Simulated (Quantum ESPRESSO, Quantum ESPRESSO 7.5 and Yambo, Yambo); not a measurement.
**TePb (Fm-3m): a self-consistent loop beyond G0W0, cycle by cycle**

Wanted: G0W0 and self-consistent gaps of TePb (Fm-3m).

Main program and level: Quantum ESPRESSO 7.5 and Yambo 5.3.0; PBE and many-body steps on it, plane waves.

**What was measured.**

- Gap 0.19 eV: direct gap at L; earlier experiment (Expt. column of Table 1); 4 K; bulk crystal (literature value) (quoted in “Electronic band structure of epitaxial PbTe (111) thin films observed by angle-resolved photoemission spectroscopy”, 2017, arxiv:1704.07516).

- Gap 0.32 eV: direct gap at L; earlier experiment (Expt. column of Table 1); 300 K; bulk crystal (literature value) (quoted in “Electronic band structure of epitaxial PbTe (111) thin films observed by angle-resolved photoemission spectroscopy”, 2017, arxiv:1704.07516).

- Gap 0.37 eV: thermally activated gap from Seebeck maximum; Seebeck coefficient maximum; bulk crystal (Bridgman-grown p-type crystal, maximum near 450-500 K) (“Site-Specific Contributions to the Band Inversion in a Topological Crystalline Insulator”, 2015, arxiv:1506.06328).

### Step 1. Set-up

It takes space group Fm-3m (No. 225, cubic). The conventional cell has a = 6.462 Å, b = 6.462 Å, c = 6.462 Å, α = 90.00°, β = 90.00°, γ = 90.00°. Te has 6 Pb at 3.23 Å nearest. Nearest to Pb lie 6 Te at 3.23 Å. Farther neighbours and most contacts between anions are not listed.

The cell and positions come from the Crystallography Open Database and are kept as given unless a step says otherwise. Spin-orbit coupling is left out unless a step names it.

### Step 2. Empty states on the mesh, 4×4×4 mesh, 122 bands

This step: Quantum ESPRESSO 7.5; DFT, PBE, plane waves, norm-conserving pseudopotentials.

The sums over transitions need many empty states on a uniform mesh; this step solves for them.

Input file pw.in:

```
&control
  calculation = 'nscf'
  prefix = 'x'
  outdir = 'o'
  pseudo_dir = 'pseudo'
/
&system
  ibrav = 0
  nat = 2
  ntyp = 2
  ecutwfc = 88.0
  nbnd = 122
  force_symmorphic = .true.
/
&electrons
  conv_thr = 1e-9
  electron_maxstep = 80
  diago_full_acc = .true.
  diago_thr_init = 5e-6
/
ATOMIC_SPECIES
  Te 127.6 Te.upf
  Pb 207.2 Pb.upf
CELL_PARAMETERS angstrom
  -0.0000000000 3.2310000000 3.2310000000
  3.2310000000 0.0000000000 3.2310000000
  3.2310000000 3.2310000000 0.0000000000
ATOMIC_POSITIONS crystal
  Te 0.5000000000 0.5000000000 0.5000000000
  Pb 0.0000000000 0.0000000000 0.0000000000
K_POINTS automatic
  4 4 4 0 0 0
```

On the command line:

```sh
> OMP_NUM_THREADS=1 mpirun -n 4 pw.x -nk 4 -in pw.in > pw.out
```

The program printed:

```text
Program PWSCF v.7.5 starts

     This program is part of the open-source Quantum ESPRESSO suite
     for quantum simulation of materials; please cite
         "P. Giannozzi et al., J. Phys.:Condens. Matter 21 395502 (2009);
         "P. Giannozzi et al., J. Phys.:Condens. Matter 29 465901 (2017);
         "P. Giannozzi et al., J. Chem. Phys. 152 154105 (2020);
     in publications or presentations arising from this work. More details at

     Atomic positions and unit cell read from directory:
     o/x.save/

     Message from routine setup:
[...]
-148.2927-129.0558 -98.3157 -98.3157 -98.3157 -70.7414 -70.7414 -70.7414
[...]
50.5798  50.7816  50.7900  51.1803  51.1803  53.0529  53.0529  53.1884
     [... 4 further rows ...]
    72.5589  73.1730  73.1730  73.9039  75.3660  75.3660  75.4146  76.2498
    76.8138  76.8141

          k = 0.3536 0.0000 0.0000 (  6374 PWs)   bands (ev):

     [... further k-points ...]

     highest occupied, lowest unoccupied level (ev):    10.5849   11.3227

     XML data file, pseudopotentials, collected wavefunctions

=------------------------------------------------------------------------------=
   JOB DONE.
=------------------------------------------------------------------------------=
```

Wall time 20 s (4 MPI ranks of Arm Neoverse V1, shared host); peak memory 0.5 GiB.

This step gave:

```
gap                                                           : 0.7378 eV
k of the valence top                                          : 0, 0, -0.5
k of the conduction bottom                                    : 0, 0, -0.5
least direct gap                                              : 0.7378 eV
k points computed                                             : 8
lowest point of the top converged band, above the valence top : 63.8425 eV
```

On this mesh the gap is 0.738 eV.

The density comes from a self-consistent run that is not shown.

### Step 3. Conversion and set-up

This step: Yambo 5.3.0; conversion and set-up on PBE, plane waves, norm-conserving pseudopotentials.

The states are converted to the many-body program's format and the q mesh is built.

On the command line:

```sh
> (cd o/x.save; p2y > p2y.log; mv SAVE ../..); yambo > setup.log
```

The program printed:

```text
 Yambo, version 5.3.0

 [02] CORE Variables Setup
 =========================

  [02.01] Unit cells
  ==================

  Cell kind             :  FCC
  Atoms in the cell     :  Te  Pb
  number of Te atoms    :  1
  number of Pb atoms    :  1

  List of atomic masses
  Mass of Te    :  127.6000
  Mass of Pb    :  207.2000

  List of atomic coordinates    : [cc]
  Te1       :  6.105705  6.105705  6.105705  order 1
  Pb1       :  0.000000  0.000000  0.000000  order 2

  Alat factors          :  6.105705  6.105705  6.105705 [a.u.]
  Direct lattice volume :  455.2369 [a.u.]
[...]
==========================================

 IBZ Q-points                                      :   8
 BZ  Q-points                                      :   64

 K/Q-points units:
 rlu = crystal or reduced units; cc = cartesian coordinates; iku = interal k-units

 Q [1]          [rlu]:  0.000000  0.000000  0.000000
 Q [2]          [rlu]:  0.12654E-17  0.12654E-17  0.25000
 Q [3]          [rlu]: -0.25308E-17 -0.25308E-17 -0.50000
[...]
Q [7]          [rlu]: -0.14476E-16 -0.50000     -0.50000
 Q [8]          [rlu]:  0.250000 -0.500000 -0.250000

  [03.01] X indexes
  =================

   [03.01.01] Sigma indexes
   ========================

 [06] Game Over & Game summary
```

Hardware: 1 MPI rank.

### Step 4. G0W0

G0W0 replaces the xc potential by the self-energy, built once from these orbitals. Only a window of levels is corrected, while the sums run over the empty bands that the input names.

This step: G0W0 on PBE, plane waves, norm-conserving pseudopotentials.

Input file gw1.in:

```
HF_and_locXC
gw0
dyson
ppa
em1d
rim_cut
RandQpts= 1000000
RandGvec= 1 RL
EXXRLvcs= 88 Ry
VXCRLvcs= 352 Ry
Chimod= "HARTREE"
% BndsRnXp
 1 | 122 |
%
NGsBlkXp= 11 Ry
% LongDrXp
 1 | 1 | 1 |
%
% GbndRnge
 1 | 122 |
%
DysSolver= "n"
ExtendOut
PPAPntXp= 27.21138 eV
% QPkrange
 1 | 8 | 19 | 27 |
%
```

On the command line:

```sh
> OMP_NUM_THREADS=1 mpirun -n 4 yambo -F gw1.in -J gw1 -C gw1 > gw1.log
```

The program printed:

```text
 Yambo, version 5.3.0

 [02] CORE Variables Setup
 =========================

  [... cell, symmetries and grids as in the set-up ...]

  [02.05] Energies & Occupations
  ==============================

  [X] === General ===
  [X] Electronic Temperature                        :  0.000000  0.000000 [eV K]
  [X] Bosonic    Temperature                        :  0.000000  0.000000 [eV K]
  [X] Finite Temperature mode                       : no
  [X] El. density                                   :  0.68189E+24 [cm-3]
  [X] Fermi Level                                   :  10.58492 [eV]

  [X] === Gaps and Widths ===
  [X] Conduction Band Min                           :  0.737770 [eV]
  [X] Valence Band Max                              :  0.000000 [eV]
  [X] Filled Bands                                  :  23
  [X] Empty Bands                                   :   24  122
  [X] Direct Gap                                    :  0.737770 [eV]
  [X] Direct Gap localized at k                     :  3
  [X] Indirect Gap                                  :  0.737770 [eV]
  [X] Indirect Gap between kpts                     :  3  3
  [X] Last valence band width                       :  2.797112 [eV]
  [X] 1st conduction band width                     :  3.341498 [eV]

 [03] Transferred momenta grid and indexing
 ==========================================

 IBZ Q-points                                      :   8
 BZ  Q-points                                      :   64

 K/Q-points units:
 rlu = crystal or reduced units; cc = cartesian coordinates; iku = interal k-units

 Q [1]          [rlu]:  0.000000  0.000000  0.000000
 Q [2]          [rlu]:  0.12654E-17  0.12654E-17  0.25000
 Q [3]          [rlu]: -0.25308E-17 -0.25308E-17 -0.50000
 Q [4]          [rlu]:  0.72382E-17  0.25000      0.25000
 Q [5]          [rlu]:  0.11223E-16  0.25000      0.50000
 Q [6]          [rlu]: -0.25308E-17  0.25000     -0.25000
 Q [7]          [rlu]: -0.14476E-16 -0.50000     -0.50000
 Q [8]          [rlu]:  0.250000 -0.500000 -0.250000

 [04] Coloumb potential Random Integration (RIM)
 ===============================================

  [04.01] RIM initialization
  ==========================

  * Diagonal components only detected *

  8 x (sBL volume)        :  0.068110 [a.u.]
  sBZ random points       :  1000000
  Points outside the sBZ  :   7968281
  RL volume               :  0.544882 [a.u.]
  Integrated volume       :  0.547051 [a.u.]

  [04.02] RIM integrals
  =====================

  Gamma point sphere radius             :  0.074078 [a.u.]
  Points outside the sphere             :   800476
  [Int_sBZ(q=0) 1/q^2]*(Vol_sBZ)^(-1/3) =:  7.776341
                                 should be <:  7.795600

  Summary of Coulomb integrals for non-metallic bands |Q|[au] RIM/Bare

  Q [1] 0.100000E-4 0.997530 * Q [2] 0.222800 1.068455
  Q [4] 0.257267 1.068048 * Q [6] 0.363830 1.030576
  Q [5] 0.426629 1.023062 * Q [3] 0.445599 1.020719
  Q [7] 0.514534 1.016898 * Q [8] 0.575266 1.013869

 [05] Dipoles
 ============

  [05.01] Setup: observables and procedures
  =========================================

  [WARNING] [x,Vnl] slows the Dipoles computation. To neglect it rename the ns.kb_pp file

 [06] Dynamic Dielectric Matrix (PPA)
 ====================================

 [WR./gw1//ndb.pp]---------------------------------------------------------------
  Brillouin Zone Q/K grids (IBZ/BZ)                :    8   64    8   64
  RL vectors                                       :   7631 [WF]
  Coulomb cutoff potential                         : none
  Electronic Temperature                           :  0.000000 [K]
  Bosonic    Temperature                           :  0.000000 [K]
  PPA    diel. fun.  energies                      : Perdew, Burke & Ernzerhof(X)+Perdew, Burke & Ernzerhof(C)
  wavefunctions                                    : Perdew, Burke & Ernzerhof(X)+Perdew, Burke & Ernzerhof(C)
  Global Gauge                                     : length
  X matrix size                                    :  307
[...]
X e/h energy range                               : -1.000000 -1.000000 [eV]
  X Time ordering                                  : R
  X Hxc Kernel                                     : HARTREE
  X Drude frequency                                :  0.000000  0.000000
  X poles                                          :  100.0000 [o/o]
  RL vectors in the sum                            :   7631
  [r,Vnl] included                                 : yes
  Field direction                                  :  0.577350E-5  0.577350E-5  0.577350E-5
  BZ energy Double Grid                            : no
  BZ energy DbGd points                            : 0
  BZ Q point size factor                           : -1.000000
  X Optical Averaged directions                    : none

 [07] Local Exchange-Correlation + Non-Local Fock
 ================================================

 [VXC] Plane waves :   50701
 [EXS] Plane waves :   6423

 QP @ state[ 1 ] K range:   1   8
 QP @ state[ 1 ] b range:  19  27

 [xc] Functional : Perdew, Burke & Ernzerhof(X)+Perdew, Burke & Ernzerhof(C)
 [xc] LIBXC used to calculate xc functional
  PP Number of Atomic Species                      :  2
  NLCC RL compoments                               :   50701
  PP Number of Atomic Species                      :  2
  NLCC RL compoments                               :   50701

 [xc] E_xc :  -36.33992 [Ha]
      E_xc :  -72.67984 [Ry]

  Local XC kind (lXC) : Perdew, Burke & Ernzerhof(X)+Perdew, Burke & Ernzerhof(C)
  Non-Local XC kind (nlXC) : Hartree-Fock

  Corrections @ K [1] :  [eV]
 <19|nlXC|19> = -19.48504 -0.62415E-17 <19|lXC|19> = -12.91390 -0.37769E-15
 <20|nlXC|20> = -17.82674 -0.68947E-17 <20|lXC|20> = -15.32019 -0.94409E-16
 <21|nlXC|21> = -14.28355  0.81558E-17 <21|lXC|21> = -12.32322 -0.34169E-21
 <22|nlXC|22> = -14.28371 -0.94921E-17 <22|lXC|22> = -12.32322  0.18886E-15
 <23|nlXC|23> = -14.28360  0.10873E-16 <23|lXC|23> = -12.32322 -0.68980E-20
 <24|nlXC|24> = -7.103872  0.17941E-17 <24|lXC|24> = -11.61031 -0.94421E-16
[...]
Corrections @ K [2] :  [eV]
[...]
Corrections @ K [3] :  [eV]
[...]
Corrections @ K [4] :  [eV]
[...]
Corrections @ K [5] :  [eV]
[...]
[... 2 further k-points ...]
  Corrections @ K [8] :  [eV]
[...]
<25|nlXC|25> = -6.340007  0.31658E-19 <25|lXC|25> = -10.80933 -0.35402E-16
 <26|nlXC|26> = -6.339636 -0.29684E-17 <26|lXC|26> = -10.80933 -0.23562E-16
 <27|nlXC|27> = -6.077898 -0.99796E-18 <27|lXC|27> = -11.15325  0.59113E-16

  [07.01] Hartree-Fock occupations report
  =======================================

  [Hartree-Fock] === General ===
  [Hartree-Fock] Electronic Temperature             :  0.000000  0.000000 [eV K]
  [Hartree-Fock] Bosonic    Temperature             :  0.000000  0.000000 [eV K]
  [Hartree-Fock] Finite Temperature mode            : no
  [Hartree-Fock] El. density                        :  0.68189E+24 [cm-3]
  [Hartree-Fock] Fermi Level                        :  10.58492 [eV]

  [Hartree-Fock] === Gaps and Widths ===
  [Hartree-Fock] Conduction Band Min                :  3.863987 [eV]
  [Hartree-Fock] Valence Band Max                   : -0.779921 [eV]
  [Hartree-Fock] Filled Bands                       :  23
  [Hartree-Fock] Empty Bands                        :   24  122
  [Hartree-Fock] Direct Gap                         :  4.643908 [eV]
  [Hartree-Fock] Direct Gap localized at k          :  3
  [Hartree-Fock] Indirect Gap                       :  4.643908 [eV]
  [Hartree-Fock] Indirect Gap between kpts          :  3  3
  [Hartree-Fock] Last valence band width            :  4.634773 [eV]
  [Hartree-Fock] 1st conduction band width          :  4.721721 [eV]

 [08] Dyson equation: Newton solver
 ==================================

  [08.01] G0W0 (W PPA)
  ====================

  [  GW  ] Bands range     :    1  122
  [GW/PPA] G damping       :  0.100000 [eV]

  QP @ state[ 1 ] K range:   1   8
  QP @ state[ 1 ] b range:  19  27

   Sc/G bands                                       :    1  122
   Sc/G damping                                     :  0.100000 ev
   Sc bands terminator                              : no
   Sx RL components                                 :   6423

   QP @ state[ 1 ] K range                          :   1   8
   QP @ state[ 1 ] b range                          :  19  27
   GF energies kind                                 : Perdew, Burke & Ernzerhof(X)+Perdew, Burke & Ernzerhof(C)
   GF WF`s kind                                     : Perdew, Burke & Ernzerhof(X)+Perdew, Burke & Ernzerhof(C)
   Xs energies kind                                 : Perdew, Burke & Ernzerhof(X)+Perdew, Burke & Ernzerhof(C)
   Xs WF`s kind                                     : Perdew, Burke & Ernzerhof(X)+Perdew, Burke & Ernzerhof(C)

 [11] Game Over & Game summary
```

Hardware: 4 MPI ranks.

Numbers from this step:

```
G0W0 gap on the mesh                         : 0.8679 eV
starting gap on the mesh                     : 0.7378 eV
k of the valence top                         : 0, 0, -0.5
k of the conduction bottom                   : 0, 0, -0.5
least direct G0W0 gap on the computed points : 0.8679 eV
Z at the valence top                         : 0.7980
Z at the conduction bottom                   : 0.8069
```

The gap on the mesh goes from 0.74 eV to 0.87 eV, a correction of +0.13 eV.

### Step 5. evGW0, cycle 1

This step: evGW0 on PBE, plane waves, norm-conserving pseudopotentials.

gw2.in, as its differences from gw1.in of step 4:

```diff
@@ -27 +27,2 @@
 %
+GfnQPdb= "E < ./gw1/ndb.QP"
```

On the command line:

```sh
> OMP_NUM_THREADS=1 mpirun -n 4 yambo -F gw2.in -J gw2,gw1_W -C gw2 > gw2.log
```

The program printed:

```text
 Yambo, version 5.3.0

 [02] CORE Variables Setup
 =========================

  [... cell, symmetries and grids as in the set-up ...]

  [02.05] Energies & Occupations
  ==============================

  [X] === General ===
  [X] Electronic Temperature                        :  0.000000  0.000000 [eV K]
  [X] Bosonic    Temperature                        :  0.000000  0.000000 [eV K]
  [X] Finite Temperature mode                       : no
  [X] El. density                                   :  0.68189E+24 [cm-3]
  [X] Fermi Level                                   :  10.58492 [eV]

  [X] === Gaps and Widths ===
  [X] Conduction Band Min                           :  0.737770 [eV]
  [X] Valence Band Max                              :  0.000000 [eV]
  [X] Filled Bands                                  :  23
  [X] Empty Bands                                   :   24  122
  [X] Direct Gap                                    :  0.737770 [eV]
  [X] Direct Gap localized at k                     :  3
  [X] Indirect Gap                                  :  0.737770 [eV]
  [X] Indirect Gap between kpts                     :  3  3
  [X] Last valence band width                       :  2.797112 [eV]
  [X] 1st conduction band width                     :  3.341498 [eV]

 [03] Transferred momenta grid and indexing
 ==========================================

 IBZ Q-points                                      :   8
 BZ  Q-points                                      :   64

 K/Q-points units:
 rlu = crystal or reduced units; cc = cartesian coordinates; iku = interal k-units

 Q [1]          [rlu]:  0.000000  0.000000  0.000000
 Q [2]          [rlu]:  0.12654E-17  0.12654E-17  0.25000
 Q [3]          [rlu]: -0.25308E-17 -0.25308E-17 -0.50000
[...]
[G+QP] Indirect Gap                               :  0.867866 [eV]
  [G+QP] Indirect Gap between kpts                  :  3  3
  [G+QP] Last valence band width                    :  3.102610 [eV]
  [G+QP] 1st conduction band width                  :  3.541874 [eV]

  [coarse-grid] Minimum Bare Gap        [ev]:  0.737770
  [coarse-grid] Minimum Gap Correction  [ev]:  0.130097

  Eqp @ K [1]
  -156.3882 -137.4809 -107.2675 -107.2675 -107.2675  -80.1655  -80.1655  -80.1655
  -35.77814 -35.77814 -35.77314 -35.77314 -35.77314 -16.67396 -16.67396 -16.66577
  -16.66577 -16.66577 -11.99347  -5.53712  -1.53405  -1.53399  -1.53401   4.40974
[...]
Eqp @ K [2]
[...]
Eqp @ K [3]
[...]
Eqp @ K [4]
[...]
Eqp @ K [5]
[...]
[... 2 further k-points ...]
  Eqp @ K [8]
[...]
12.29046  14.85104  16.12646  17.14270  17.15393  17.15393  17.93468  18.23105
   19.10825  19.44859  19.44859  19.71544  21.17930  21.17930  23.66599  23.66599

 [07] Dipoles
 ============

  [07.01] Setup: observables and procedures
  =========================================

 [08] Dynamic Dielectric Matrix (PPA)
 ====================================

   Sc/G bands                                       :    1  122
   Sc/G damping                                     :  0.100000 ev
   Sc bands terminator                              : no
   Sx RL components                                 :   6423

   QP @ state[ 1 ] K range                          :   1   8
   QP @ state[ 1 ] b range                          :  19  27
   GF energies kind                                 : Perdew, Burke & Ernzerhof(X)+Perdew, Burke & Ernzerhof(C)+ E < ./gw1/ndb.QP + @E Fit
   GF WF`s kind                                     : Perdew, Burke & Ernzerhof(X)+Perdew, Burke & Ernzerhof(C)
   Xs energies kind                                 : Perdew, Burke & Ernzerhof(X)+Perdew, Burke & Ernzerhof(C)
   Xs WF`s kind                                     : Perdew, Burke & Ernzerhof(X)+Perdew, Burke & Ernzerhof(C)

 [13] Game Over & Game summary
```

This step gave:

```yaml
quasiparticle_gap_on_the_mesh: 0.8863 eV
gap_of_the_density_functional_on_the_mesh: 0.7378 eV
k_of_the_valence_top: 0, 0, -0.5
k_of_the_conduction_bottom: 0, 0, -0.5
least_direct_quasiparticle_gap_on_the_computed_points: 0.8863 eV
z_at_the_valence_top: 0.8002
z_at_the_conduction_bottom: 0.8098
```

Against G0W0 in Yambo (4×4×4 mesh, 122 bands, screening to 149.7 eV, Godby-Needs plasmon pole), the gap moves by +0.018 eV.

The program's own table gives 0.911 eV, which is too large where the input levels are shifted: this version takes Σc at the unshifted level E₀, yet steps from the shifted one. The value above is the Newton step from E₀, E₀ + Z(Σc + Σx − Vxc), rebuilt from the printed columns.

(Part 1 of 2 ends here.)

[Paths, hosts, dates, memory and timing lines, banners, echoed tables and standing remarks are left out of the program output.]

[Logs are printed without paths, hosts, clocks, repeated set-up lines and the standing remarks that a program may print on its own settings, such as how far it seeks lower states.]

[Runs of the session that timed out or met a known fault of the program may be left out.]

[Hosts, paths, dates, database ids (printed as entryN), source tags and the programs' standing remarks are cut or masked in the printed files.]
